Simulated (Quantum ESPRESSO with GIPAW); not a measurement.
**Solid-state NMR of SiO2 by GIPAW**

Aim: the magnetic shielding of every site in SiO2.

Method: DFT, PBEsol, plane-wave PAW (pslibrary 1.0.0 recipes), scalar-relativistic, GIPAW; a patched development version of the program, in Quantum ESPRESSO with GIPAW 8.0dev (patched build).

**1. Starting point**

Symmetry: P6_322, No. 182, hexagonal system. The conventional cell has a = 5.069 Å, b = 5.069 Å, c = 8.558 Å, α = 90.00°, β = 90.00°, γ = 120.00°. Nearest to Si lie 4 O at 1.61 to 1.62 Å. Nearest to O lie 2 Si at 1.62 Å. Nearest to O lie 2 Si at 1.61 Å. Farther neighbours and most contacts between anions are not listed.

The cell is a computed entry of the Materials Project; it need not be the form that is stable at ambient conditions.

This structure had its atoms relaxed beforehand (DFT, PBEsol, plane-wave PAW (pslibrary 1.0.0 recipes), Quantum ESPRESSO with GIPAW), starting from the database entry, since shieldings follow bond lengths closely.

**2. The SCF step**

The shielding is a linear response of the occupied states, which this run provides. It is converged far beyond what an energy needs, since the response uses the wavefunctions themselves. No empty states are asked for: the response is solved without them. The mesh has a spacing of 0.37 Å⁻¹ at most. The PAW files were made with ld1.x from the pslibrary 1.0.0 recipes, with GIPAW reconstruction switched on.

Contents of scf.in:

```
&control
  calculation = 'scf'
  prefix = 'x'
  outdir = './tmp/'
  pseudo_dir = './'
/
&system
  ibrav = 0
  nat = 12
  ntyp = 2
  ecutwfc = 55
  ecutrho = 330
  nbnd = 32
/
&electrons
  conv_thr = 1.0d-10
  mixing_beta = 0.7
  electron_maxstep = 100
/
ATOMIC_SPECIES
  Si 28.085 Si.pbesol-n-kjpaw_psl.1.0.0-gipaw.UPF
  O 15.999 O.pbesol-n-kjpaw_psl.1.0.0-gipaw.UPF
CELL_PARAMETERS angstrom
  5.06907389 0.00000000 0.00000000
  -2.53453694 4.38994676 0.00000000
  0.00000000 0.00000000 8.55848854
ATOMIC_POSITIONS crystal
  Si 0.33333333 0.66666667 0.43761295
  Si 0.33333333 0.66666667 0.06238705
  Si 0.66666667 0.33333333 0.56238705
  Si 0.66666667 0.33333333 0.93761295
  O 0.41414526 0.00000000 -0.00000000
  O 0.33333333 0.66666667 0.25000000
  O 0.66666667 0.33333333 0.75000000
  O -0.00000000 0.58585473 0.50000000
  O 0.58585473 0.58585473 -0.00000000
  O 0.58585473 -0.00000000 0.50000000
  O 0.41414526 0.41414526 0.50000000
  O 0.00000000 0.41414526 0.00000000
K_POINTS automatic
  4 4 2 1 1 1
```

The run is started by

```bash
> mpirun -np 4 pw.x -nk 4 -in scf.in > scf.out
```

Output:

```text
using ibrav=0 with symmetry is DISCOURAGED, use correct ibrav instead

     bravais-lattice index     =            0
     lattice parameter (alat)  =       9.5792  a.u.
     unit-cell volume          =    1285.2321 (a.u.)^3
     number of atoms/cell      =           12
     number of atomic types    =            2
     number of electrons       =        64.00
     number of Kohn-Sham states=           32
     kinetic-energy cutoff     =      55.0000  Ry
     charge density cutoff     =     330.0000  Ry
     scf convergence threshold =      1.0E-10
     mixing beta               =       0.7000
     number of iterations used =            8  plain     mixing
     Exchange-correlation= SLA-PW-PSX-PSC
                           (   1   4  10   8   0   0   0)
[...]
Si                4.00    28.08500     Si( 1.00)
     O                 6.00    15.99900     O ( 1.00)

     12 Sym. Ops. (no inversion) found ( 6 have fractional translation)
[...]
number of k points=     6
[...]
Dense  grid:   130065 G-vectors     FFT dimensions: (  60,  60,  96)

     Smooth grid:    70865 G-vectors     FFT dimensions: (  45,  45,  80)

     Check: negative core charge=   -0.000003

     Initial potential from superposition of free atoms

     starting charge      63.9978, renormalised to      64.0000
     Starting wfcs are   48 randomized atomic wfcs

     Self-consistent Calculation

     iteration #  1     ecut=    55.00 Ry     beta= 0.70
     Davidson diagonalization with overlap
     ethr =  1.00E-02,  avg # of iterations =  2.0

     total energy              =    -510.46191757 Ry
     estimated scf accuracy    <       3.80003200 Ry

     iteration #  2     ecut=    55.00 Ry     beta= 0.70
     Davidson diagonalization with overlap
     ethr =  5.94E-03,  avg # of iterations =  6.7

     total energy              =    -512.86304076 Ry
     estimated scf accuracy    <       1.50651101 Ry

     iteration #  3     ecut=    55.00 Ry     beta= 0.70
     Davidson diagonalization with overlap
     ethr =  2.35E-03,  avg # of iterations =  2.0

     total energy              =    -512.78541075 Ry
     estimated scf accuracy    <       0.41826083 Ry

[...]
total energy              =    -513.18736119 Ry
[...]
iteration # 24     ecut=    55.00 Ry     beta= 0.70
     Davidson diagonalization with overlap
     ethr =  2.65E-12,  avg # of iterations =  2.0

     total energy              =    -513.18736119 Ry
     estimated scf accuracy    <          3.9E-09 Ry

     iteration # 25     ecut=    55.00 Ry     beta= 0.70
     Davidson diagonalization with overlap
     ethr =  2.65E-12,  avg # of iterations =  6.7

     End of self-consistent calculation
     [one-electron energies left out]

!    total energy              =    -513.18736119 Ry
     total all-electron energy =     -3517.614337 Ry
     estimated scf accuracy    <          7.0E-11 Ry

     The total energy is the sum of the following terms:
     one-electron contribution =    -208.73930481 Ry
     hartree contribution      =     135.61801248 Ry
     xc contribution           =     -84.82327971 Ry
     ewald contribution        =    -143.67863183 Ry
     one-center paw contrib.   =    -211.56415732 Ry

     convergence has been achieved in  25 iterations
[...]
JOB DONE.
```

Elapsed: 88 s, on 4 MPI ranks of Arm Neoverse V1, shared host; peak memory 1.1 GiB.

It converged in 25 cycles to an estimated accuracy of 7e-11 Ry, on 6 irreducible k-points.

**3. GIPAW: job nmr**

A uniform field breaks periodicity, so gipaw.x applies it as a wave of small q and takes the limit. It solves for the first-order states, builds the induced current and gets the field at each nucleus by Biot–Savart; the PAW spheres add what the smooth waves miss near the nuclei. pawproj makes the reconstruction use the PAW data sets' own projectors.

Contents of nmr.in:

```
&inputgipaw
  job = 'nmr'
  prefix = 'x'
  tmp_dir = './tmp/'
  restart_mode = 'from_scratch'
  verbosity = 'low'
  q_gipaw = 0.01
  spline_ps = .true.
  conv_threshold = 1.0d-11
  use_nmr_macroscopic_shape = .false.
  pawproj(1) = .true.
  pawproj(2) = .true.
/
```

The run is started by

```bash
> mpirun -np 4 gipaw.x -in nmr.in > nmr.out
```

Output:

```text
[banner, memory and clock lines left out]
[a note of our patched build left out]

     Parallelizing q-star over 1 images

     IMPORTANT: XC functional enforced from input :
     Exchange-correlation= PBESOL
                           (   1   4  10   8   0   0   0)
     Any further DFT definition will be discarded
     Please, verify this is what you really want

     Check: negative core charge=   -0.000003
[...]
WARNING: some symmetry operations do not permute x, y and z, so the susceptibility and the shape term are
     wrong: all shieldings move alike (in wurtzite BN nosym gave 13 and 6 ppm more at 3 and 6 points an axis).
     Run pw.x with nosym, and raise the mesh until the susceptibility stays

     alpha_pv=     38.4814 eV

     spline_ps is .false., expect some extrapolation errors

     q-space interpolation up to    66.00 Rydberg

     GIPAW job: nmr
     NMR macroscopic correction: no
[...]
Computing the magnetic susceptibility     isolve=0    ethr=  0.1000E-10
     Starting from scratch
     k-point #    1 of     6      pool #  1    cpu time:       1.2
[...]
End of magnetic susceptibility calculation

     f-sum rule (1st term):
           -60.2608          0.0000          0.0000
             0.0000        -60.2608          0.0000
             0.0000          0.0000        -60.2603

     f-sum rule (2nd term):
            -1.3837          0.0000          0.0000
             0.0000         -1.3837          0.0000
            -0.0000         -0.0000         -1.3844

     f-sum rule (should be   -61.6417):
           -61.6445          0.0000          0.0000
             0.0000        -61.6445          0.0000
            -0.0000         -0.0000        -61.6447

[... susceptibilities left out ...]
     Contributions to the NMR chemical shifts: -------------------------------

     Macroscopic shape contribution in ppm:                    0.00
             0.0000          0.0000          0.0000
             0.0000          0.0000          0.0000
             0.0000          0.0000          0.0000

     Core contribution in ppm:

     Atom  1  Si  pos: ( -0.000000  0.577350  0.738854)  core sigma:         836.91
     Atom  2  Si  pos: ( -0.000000  0.577350  0.105333)  core sigma:         836.91
     Atom  3  Si  pos: (  0.500000  0.288675  0.949519)  core sigma:         836.91
     Atom  4  Si  pos: (  0.500000  0.288675  1.583041)  core sigma:         836.91
     Atom  5  O   pos: (  0.414145  0.000000  0.000000)  core sigma:         270.50
     Atom  6  O   pos: ( -0.000000  0.577350  0.422093)  core sigma:         270.50
     Atom  7  O   pos: (  0.500000  0.288675  1.266280)  core sigma:         270.50
     Atom  8  O   pos: ( -0.292927  0.507365  0.844187)  core sigma:         270.50
     Atom  9  O   pos: (  0.292927  0.507365  0.000000)  core sigma:         270.50
     Atom 10  O   pos: (  0.585855  0.000000  0.844187)  core sigma:         270.50
     Atom 11  O   pos: (  0.207073  0.358660  0.844187)  core sigma:         270.50
     Atom 12  O   pos: ( -0.207073  0.358660  0.000000)  core sigma:         270.50

     Bare contribution in ppm:

     Atom  1  Si  pos: ( -0.000000  0.577350  0.738854)  bare sigma:         -25.32
[...]
Atom  2  Si  pos: ( -0.000000  0.577350  0.105333)  bare sigma:         -25.32
[...]
Atom  3  Si  pos: (  0.500000  0.288675  0.949519)  bare sigma:         -25.32
[...]
Atom  4  Si  pos: (  0.500000  0.288675  1.583041)  bare sigma:         -25.32
[...]
Atom  5  O   pos: (  0.414145  0.000000  0.000000)  bare sigma:          61.97
[...]
Atom  6  O   pos: ( -0.000000  0.577350  0.422093)  bare sigma:          62.54
[...]
Atom  7  O   pos: (  0.500000  0.288675  1.266280)  bare sigma:          62.54
[...]
Atom  8  O   pos: ( -0.292927  0.507365  0.844187)  bare sigma:          61.97
[...]
Atom  9  O   pos: (  0.292927  0.507365  0.000000)  bare sigma:          61.97
[...]
Atom 10  O   pos: (  0.585855  0.000000  0.844187)  bare sigma:          61.97
[...]
Atom 11  O   pos: (  0.207073  0.358660  0.844187)  bare sigma:          61.97
[...]
Atom 12  O   pos: ( -0.207073  0.358660  0.000000)  bare sigma:          61.97
[...]
Diamagnetic contribution in ppm:

     Atom  1  Si  pos: ( -0.000000  0.577350  0.738854)  dia sigma:           1.88
[...]
Atom  2  Si  pos: ( -0.000000  0.577350  0.105333)  dia sigma:           1.88
[...]
Atom  3  Si  pos: (  0.500000  0.288675  0.949519)  dia sigma:           1.88
[...]
Atom  4  Si  pos: (  0.500000  0.288675  1.583041)  dia sigma:           1.88
[...]
Atom  5  O   pos: (  0.414145  0.000000  0.000000)  dia sigma:          18.55
[...]
Atom  6  O   pos: ( -0.000000  0.577350  0.422093)  dia sigma:          18.76
[...]
Atom  7  O   pos: (  0.500000  0.288675  1.266280)  dia sigma:          18.76
[...]
Atom 11  O   pos: (  0.207073  0.358660  0.844187)  dia sigma:          18.55
[...]
Atom 12  O   pos: ( -0.207073  0.358660  0.000000)  dia sigma:          18.55
[...]
Paramagnetic contribution in ppm:

     Atom  1  Si  pos: ( -0.000000  0.577350  0.738854)  para sigma:        -372.86
[...]
Atom  2  Si  pos: ( -0.000000  0.577350  0.105333)  para sigma:        -372.86
[...]
Atom  3  Si  pos: (  0.500000  0.288675  0.949519)  para sigma:        -372.86
[...]
Atom  4  Si  pos: (  0.500000  0.288675  1.583041)  para sigma:        -372.86
[...]
Atom  5  O   pos: (  0.414145  0.000000  0.000000)  para sigma:          67.52
[...]
Atom  6  O   pos: ( -0.000000  0.577350  0.422093)  para sigma:          68.62
[...]
Atom  7  O   pos: (  0.500000  0.288675  1.266280)  para sigma:          68.62
[...]
Atom  8  O   pos: ( -0.292927  0.507365  0.844187)  para sigma:          67.52
[...]
Atom  9  O   pos: (  0.292927  0.507365  0.000000)  para sigma:          67.52
[...]
Atom 10  O   pos: (  0.585855  0.000000  0.844187)  para sigma:          67.52
[...]
Atom 11  O   pos: (  0.207073  0.358660  0.844187)  para sigma:          67.52
[...]
Atom 12  O   pos: ( -0.207073  0.358660  0.000000)  para sigma:          67.52
[...]
Paramagnetic US occ-occ contribution in ppm:

     Atom  1  Si  pos: ( -0.000000  0.577350  0.738854)  para_oo sigma:          -3.71
[...]
Atom  2  Si  pos: ( -0.000000  0.577350  0.105333)  para_oo sigma:          -3.71
[...]
Atom  3  Si  pos: (  0.500000  0.288675  0.949519)  para_oo sigma:          -3.71
[...]
Atom  4  Si  pos: (  0.500000  0.288675  1.583041)  para_oo sigma:          -3.71
[...]
Atom  5  O   pos: (  0.414145  0.000000  0.000000)  para_oo sigma:          -2.19
[...]
Atom  6  O   pos: ( -0.000000  0.577350  0.422093)  para_oo sigma:          -2.21
[...]
Atom  7  O   pos: (  0.500000  0.288675  1.266280)  para_oo sigma:          -2.21
[...]
Atom  8  O   pos: ( -0.292927  0.507365  0.844187)  para_oo sigma:          -2.19
[...]
Atom  9  O   pos: (  0.292927  0.507365  0.000000)  para_oo sigma:          -2.19
[...]
Atom 10  O   pos: (  0.585855  0.000000  0.844187)  para_oo sigma:          -2.19
[...]
Atom 11  O   pos: (  0.207073  0.358660  0.844187)  para_oo sigma:          -2.19
[...]
Atom 12  O   pos: ( -0.207073  0.358660  0.000000)  para_oo sigma:          -2.19
[...]
Paramagnetic US L_R Q_R contribution in ppm:

     Atom  1  Si  pos: ( -0.000000  0.577350  0.738854)  para_lq sigma:           2.46
[...]
Atom  2  Si  pos: ( -0.000000  0.577350  0.105333)  para_lq sigma:           2.46
[...]
Atom  3  Si  pos: (  0.500000  0.288675  0.949519)  para_lq sigma:           2.46
[...]
Atom  4  Si  pos: (  0.500000  0.288675  1.583041)  para_lq sigma:           2.46
[...]
Atom  5  O   pos: (  0.414145  0.000000  0.000000)  para_lq sigma:        -202.54
[...]
Atom  6  O   pos: ( -0.000000  0.577350  0.422093)  para_lq sigma:        -202.32
[...]
Atom  7  O   pos: (  0.500000  0.288675  1.266280)  para_lq sigma:        -202.32
[...]
Atom  8  O   pos: ( -0.292927  0.507365  0.844187)  para_lq sigma:        -202.54
[...]
Atom  9  O   pos: (  0.292927  0.507365  0.000000)  para_lq sigma:        -202.54
[...]
Atom 10  O   pos: (  0.585855  0.000000  0.844187)  para_lq sigma:        -202.54
[...]
Atom 11  O   pos: (  0.207073  0.358660  0.844187)  para_lq sigma:        -202.54
[...]
Atom 12  O   pos: ( -0.207073  0.358660  0.000000)  para_lq sigma:        -202.54
[...]
Total NMR chemical shifts in ppm: ---------------------------------------
     (adopting the Simpson convention for anisotropy and asymmetry)-----------

     Atom  1  Si  pos: ( -0.000000  0.577350  0.738854)  Total sigma:         439.35
           439.7904        -13.6668         -0.0000
            13.6668        439.7904          0.0000
            -0.0000          0.0000        438.4756

     Si      1    anisotropy:     -1.31    eta:    0.0000
[...]
Atom  2  Si  pos: ( -0.000000  0.577350  0.105333)  Total sigma:         439.35
[... its tensor is left out ...]
     Atom  3  Si  pos: (  0.500000  0.288675  0.949519)  Total sigma:         439.35
[... its tensor is left out ...]
     Atom  4  Si  pos: (  0.500000  0.288675  1.583041)  Total sigma:         439.35
[... its tensor is left out ...]
     Atom  5  O   pos: (  0.414145  0.000000  0.000000)  Total sigma:         213.81
           183.8887          0.0000         -0.0000
             0.0000        263.7890        -29.8363
            -0.0000        -30.5667        193.7436

     O       5    anisotropy:     91.81    eta:    0.0224
[...]
Atom  6  O   pos: ( -0.000000  0.577350  0.422093)  Total sigma:         215.88
           183.6591          0.0000         -0.0000
             0.0000        183.6591         -0.0000
            -0.0000         -0.0000        280.3245

     O       6    anisotropy:     96.67    eta:    0.0000
[...]
Atom  7  O   pos: (  0.500000  0.288675  1.266280)  Total sigma:         215.88
[... its tensor is left out ...]
     Atom  8  O   pos: ( -0.292927  0.507365  0.844187)  Total sigma:         213.81
[... its tensor is left out ...]
     Atom  9  O   pos: (  0.292927  0.507365  0.000000)  Total sigma:         213.81
[... its tensor is left out ...]
     Atom 10  O   pos: (  0.585855  0.000000  0.844187)  Total sigma:         213.81
[... its tensor is left out ...]
     Atom 11  O   pos: (  0.207073  0.358660  0.844187)  Total sigma:         213.81
[... its tensor is left out ...]
     Atom 12  O   pos: ( -0.207073  0.358660  0.000000)  Total sigma:         213.81
[... its tensor is left out ...]
```

Run time: 5.8 min. Hardware: 4 MPI ranks; peak memory 0.58 GiB.

The f-sum rule is met to 0.0030 of 61.6 (0.005 %). Converged shieldings require that this miss be small, but a small miss does not prove them. gipaw.x warns that with these symmetry operations the susceptibility and the shape term are unreliable; the other terms are not touched.

From the symmetric part of each tensor, with principal values σ11 ≤ σ22 ≤ σ33: σ_iso is their mean, the span is σ33 − σ11 and the skew 3(σ_iso − σ22)/span. (gipaw.x prints an anisotropy in another convention.)

```
site  atom no.  atoms in cell  σ_iso (ppm)  span (ppm)   skew
  Si         1              4        439.4         1.3  -1.00
O(1)         5              6        213.8        92.5   0.97
O(2)         6              2        215.9        96.7   1.00
```

The macroscopic shape term is switched off. For a spherical sample the valence susceptibility of this run would add about 6 ppm to every site, a rough estimate, since the susceptibility converges slowly and lacks part of the PAW terms, above all in hexagonal and trigonal cells. Differences within the crystal don't depend on it, but shieldings of different compounds can't be compared to better than a few ppm without it.

An axis of order three or more runs through Si and O(2), so two principal values coincide and the skew is ±1. In this run the largest span is that of O(2) (site symmetry 32), with principal values 183.7, 183.7 and 280.3 ppm.

17O also has a quadrupolar coupling here. It is not given: on PAW files the efg job of this gipaw.x leaves out the augmentation charge of neighbouring atoms and can miss by tens of per cent.

**4. Sites, surroundings and shifts**

Covalently bonded atoms count as neighbours within 1.18 times the sum of their radii. Otherwise a cation's neighbours lie within 1.2 times its shortest bond (1.3 for large cations, each anion's radius taken off where they differ), and an anion's are the cations that count it.

```
site  atom no.  atoms in cell            surroundings     bonds (Å)  σ_iso (ppm)
  Si         1              4                SiO4, Q4  1.61 to 1.62        439.4
O(1)         5              6  bridging Si-O-Si, 149°         1.617        213.8
O(2)         6              2  bridging Si-O-Si, 180°         1.606        215.9
```

The 2 O sites spread over 2.1 ppm in shielding, from O(1) (least shielded) to O(2).

**5. Cost against result**

Each row names what was changed: the structure as given shows what the relaxation did; another mesh tests the sampling of the zone; another functional shows how far the paramagnetic term hangs on the exchange-correlation form; another cutoff tests the basis.

Changes of σ_iso (ppm) against the run above (PBEsol, cutoffs 55 and 330 Ry, mesh 4×4×2, 29 min). Times are CPU times of pw.x and gipaw.x together, on 4 MPI ranks of Arm Neoverse V1, shared host; on a shared host they are rough.

```
                  run  CPU time  f-sum miss    Si  O(1)  O(2)
   structure as given    29 min      0.0030  +1.7  +1.9  +1.9
           mesh 5×5×3    78 min      0.0031  -0.0  -0.0  -0.1
                  PBE    31 min      0.0031  +4.2  +4.7  +4.5
cutoffs 45 and 330 Ry    23 min       0.015  +0.1  -0.5  -0.5
```

The largest move is +4.7 ppm, on O(1), from PBE.

**6. What came out**

```yaml
29si_shielding_without_shape_term: 439.4 ppm
17o_shielding_without_shape_term: 213.8, 215.9 ppm
```

What this shows: 29Si has one site (SiO4, Q4), with isotropic shielding 439.4 ppm (shape term left out). A shift needs a reference, δ = σ_ref − σ, fixed on measured compounds; for 29Si of this kind at this level too few were at hand, or they scattered too widely about a line, so none is given. Going to mesh 5×5×3 changes no isotropic shielding by more than 0.14 ppm, so the main run is converged in that respect. A higher cutoff was not carried through on these files. The cheaper run with cutoffs 45 and 330 Ry takes about 80 % of the time and is off by 0.069 ppm on Si, and by 0.49 ppm at most. The largest change with the functional is 4.7 ppm in absolute shielding; part of that drops out once each functional has its own reference line. This build of gipaw.x prints that it is not audited and that its numbers are no references by themselves. It also reports spline_ps as false although the input sets it; why was not traced.

[Banner, clock, file and message-heading lines were taken out of the pw.x and gipaw.x logs.]

[Logs are printed without paths, hosts, clocks, repeated set-up lines and the standing remarks that a program may print on its own settings, such as how far it seeks lower states.]

[Hosts, paths, dates, database ids (printed as entryN), source tags and the programs' standing remarks are cut or masked in the printed files.]

[Where no reference line passes its bar on scatter, no shift is given, so a measured shift of this compound may stand uncompared.]
